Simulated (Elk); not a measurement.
# TiB: optical spectrum from first principles, part 2 of 2

Aim: the dielectric function of TiB, and the optical constants that follow from it. The cell comes from an older database entry, whose edges can differ from later determinations, mostly by under a per cent.

Elk 11.2.3 (patched build); DFT, LDA, all-electron APW+lo, Dirac cores, scalar-relativistic bands, independent-particle optical response without local fields.

So far. Step 2 (Ground state): There are states at the Fermi level within the smearing, so the occupations stay smeared and the carriers get a Drude term.

The database entry behind the starting cell is an old determination (1949), so it need not match the best structure at ambient conditions.

### 3. Independent particles

The spectrum is a sum over vertical transitions between filled and empty bands at the fixed density, so many empty bands are needed.

This step: DFT, LDA, all-electron APW+lo, Dirac cores, scalar-relativistic bands, independent-particle optical response without local fields (Elk 11.2.3 (patched build)).

elk.in reads:

```
tasks
  121

optcomp
  1 1

intraband
  .true.

xctype
  3

nempty
  14

lorbcnd
  .true.

rgkmax
  7.0

swidth
  0.0110248

wplot
  400 100 0
  0.0 1.10248

sppath
  './'

avec
  0.000000000000 3.970314587839 3.970314587839
  3.970314587839 0.000000000000 3.970314587839
  3.970314587839 3.970314587839 0.000000000000

atoms
  2
  'Ti.in'
  1
  0.750000000000 0.750000000000 0.750000000000   0.000 0.000 0.000
  'B.in'
  1
  0.000000000000 0.000000000000 0.000000000000   0.000 0.000 0.000

ngridk
  10 10 10
```

Launch:

```
> OMP_NUM_THREADS=2 elk
```

Output:

```text
┌─────────────────────────────────┐
│ Elk code version 11.2.3 started │
└─────────────────────────────────┘

┌────────────────────┐
│ Current task : 121 │
└────────────────────┘
Info(checkmt): changed muffin-tin radius of species 1 (Ti) from   2.4000 to   1.9362
Info(checkmt): changed muffin-tin radius of species 2 (B) from   1.8000 to   1.4522

Info(findsymcrys): atomic basis shift (lattice) :
  0.2500000000      0.2500000000      0.2500000000
See GEOMETRY.OUT for new atomic positions

Info(dielectric):
 dielectric tensor written to EPSILON_ij.OUT
 optical conductivity written to SIGMA_ij.OUT
 plasma frequency written to PLASMA_ij.OUT
 for components
  i = 1, j = 1

┌──────────────────┐
│ Elk code stopped │
└──────────────────┘
```

The job ended after 2.1 s (2 threads of Intel Xeon Platinum 8488C (Sapphire Rapids), shared host; peak memory 0.03 GiB).

Numbers from this step:

| Item | Value |
| --- | --- |
| centre of weight of the strongest loss peak in the window | 23.67 eV |
| Drude plasma energy, first axis | 6.837 eV |

The Im ε, E ∥ x has structure finer than the step of the table below, so its rows give means over 1 eV, whole bins alone (the curve runs from 0.3 to 29.9 eV). Peaks (eV: height): 5.0: 11.8.

Sum at mesh points, not converged in k. Table of Im ε, E ∥ x by photon energy; means over each step:

```
photon energy (eV)  Im ε, E ∥ x
                 1         50.6
                 2         17.1
                 3         12.7
                 4         10.6
                 5         11.1
                 6         8.24
                 7         5.84
                 8         4.62
                 9         3.76
                10         2.74
                11         2.08
                12         1.57
                13         1.41
                14         2.41
                15         2.41
                16         1.90
                17         1.27
                18        0.951
                19        0.825
                20        0.785
                21         1.04
                22        0.869
                23        0.660
                24        0.384
                25        0.391
                26        0.397
                27        0.360
                28        0.266
                29        0.287
```

Values under 1 per cm are given as 1; sum at mesh points, not converged in k. The absorption coefficient, E ∥ x by photon energy:

```
photon energy (eV)  absorption coefficient, E ∥ x (1/cm)
              0.97                                 6.6e5
              2.02                                 7.2e5
              3.00                                 7.8e5
              3.98                                 9.3e5
              5.03                                 1.3e6
              6.00                                 1.5e6
              6.97                                 1.5e6
              8.03                                 1.4e6
              9.00                                 1.6e6
              9.97                                 1.6e6
             11.03                                 1.4e6
             12.00                                 1.3e6
             12.97                                 1.0e6
             14.03                                 1.4e6
             15.00                                 1.7e6
             15.97                                 2.0e6
             17.02                                 1.6e6
             18.00                                 1.4e6
             18.98                                 1.3e6
             20.02                                 1.0e6
             21.00                                 1.4e6
             21.98                                 1.4e6
             23.02                                 1.4e6
             24.00                                 8.8e5
             24.98                                 6.9e5
             26.02                                 7.0e5
             27.00                                 6.6e5
             27.98                                 4.4e5
             29.02                                 4.6e5
```

The loss function −Im 1/ε at q → 0, E ∥ x has structure finer than the step of the table below, so its rows give means over 1 eV, whole bins alone (the curve runs from 0.3 to 29.9 eV). Peaks (eV: height): 13.0: 0.738, 19.6: 1.51, 24.1: 2.28.

Sum at mesh points, not converged in k. The loss function −Im 1/ε at q → 0, E ∥ x by energy loss; means over each step:

```
energy loss (eV)  loss function −Im 1/ε at q → 0, E ∥ x
               1                                 0.0163
               2                                 0.0531
               3                                 0.0786
               4                                 0.0948
               5                                 0.0888
               6                                  0.108
               7                                  0.143
               8                                  0.190
               9                                  0.203
              10                                  0.264
              11                                  0.379
              12                                  0.556
              13                                  0.674
              14                                  0.383
              15                                  0.409
              16                                  0.445
              17                                  0.657
              18                                  0.952
              19                                   1.20
              20                                   1.17
              21                                  0.915
              22                                   1.16
              23                                   1.54
              24                                   2.04
              25                                   1.11
              26                                   1.01
              27                                  0.824
              28                                  0.492
              29                                  0.347
```

The reflectivity at normal incidence, E ∥ x has structure finer than the step of the table below, so its rows give means over 1 eV, whole bins alone (the curve runs from 0.3 to 29.9 eV). Peaks (eV: height): 6.2: 49.6, 8.8: 45.7, 16.3: 34.6, 23.2: 18.7.

Sum at mesh points, not converged in k. Table of reflectivity at normal incidence, E ∥ x by photon energy; means over each step:

```
photon energy (eV)  reflectivity at normal incidence, E ∥ x (%)
                 1                                         78.3
                 2                                         59.8
                 3                                         46.8
                 4                                         43.0
                 5                                         44.8
                 6                                         48.6
                 7                                         46.0
                 8                                         40.3
                 9                                         43.7
                10                                         41.7
                11                                         35.5
                12                                         29.4
                13                                         15.8
                14                                         17.0
                15                                         24.5
                16                                         32.3
                17                                         30.2
                18                                         25.8
                19                                         20.7
                20                                         11.0
                21                                         12.8
                22                                         16.7
                23                                         17.7
                24                                         13.3
                25                                         5.01
                26                                         4.38
                27                                         3.19
                28                                         1.46
                29                                        0.716
```

From ε follow the optical constants at some laser and lamp lines:

```
wavelength (nm)     n      k  R (%)     1/α
           1550  3.75  7.773   81.9   16 nm
           1064  2.87  5.659   75.6   15 nm
            532  2.31  2.848   51.5   15 nm
            450  2.46  2.538   46.6   14 nm
            405  2.57  2.577   47.0   13 nm
            308  2.25  2.291   43.1   11 nm
            248  2.37  2.475   45.8  8.0 nm
```

In reflection the computed colour is faintly orange: x = 0.336, y = 0.343, luminous reflectivity 55 %.

### 4. Results

| Quantity | Value |
| --- | --- |
| Drude plasma energy, first axis | 6.84 eV |
| centre of weight of the strongest loss peak in the window, first axis | 23.7 eV |

At this level (LDA, independent particles) TiB is a metal with a Drude plasma energy of 6.8 eV. The mesh is too coarse to trust the carriers' weight, the reflectivity or the colour to better than tens of per cent. Along x the bare Drude plasma energy is 6.8 eV; Re ε first rises through zero at 2.81 eV, far lower, because interband transitions screen the carriers. Im ε is 13 there, so the loss peak at that energy is weak. In reflection the computed colour is faintly orange: x = 0.336, y = 0.343, luminous reflectivity 55 %. The carriers' damping of 0.3 eV is typed, not computed; at 0.8 eV the carriers give 41 % of Im ε along the first axis; the rest comes from the sum over bands, which at low energy also holds close bands and the noise of the mesh. The sum runs over mesh points 0.26 Å⁻¹ apart with no interpolation, so peaks are partly noise of the mesh, and the Drude plasma energy, a sum over the Fermi surface, isn't converged. Besides steps told in other documents, this task had 2 runs with a known fault of program or setting; those not told in a step above aren't shown.

[Machine, clock and banner lines and Python warnings are left out of the logs.]

[Logs are printed without paths, hosts, clocks, repeated set-up lines and the standing remarks that a program may print on its own settings, such as how far it seeks lower states.]

[Hosts, paths, dates, database ids (printed as entryN), source tags and the programs' standing remarks are cut or masked in the printed files.]
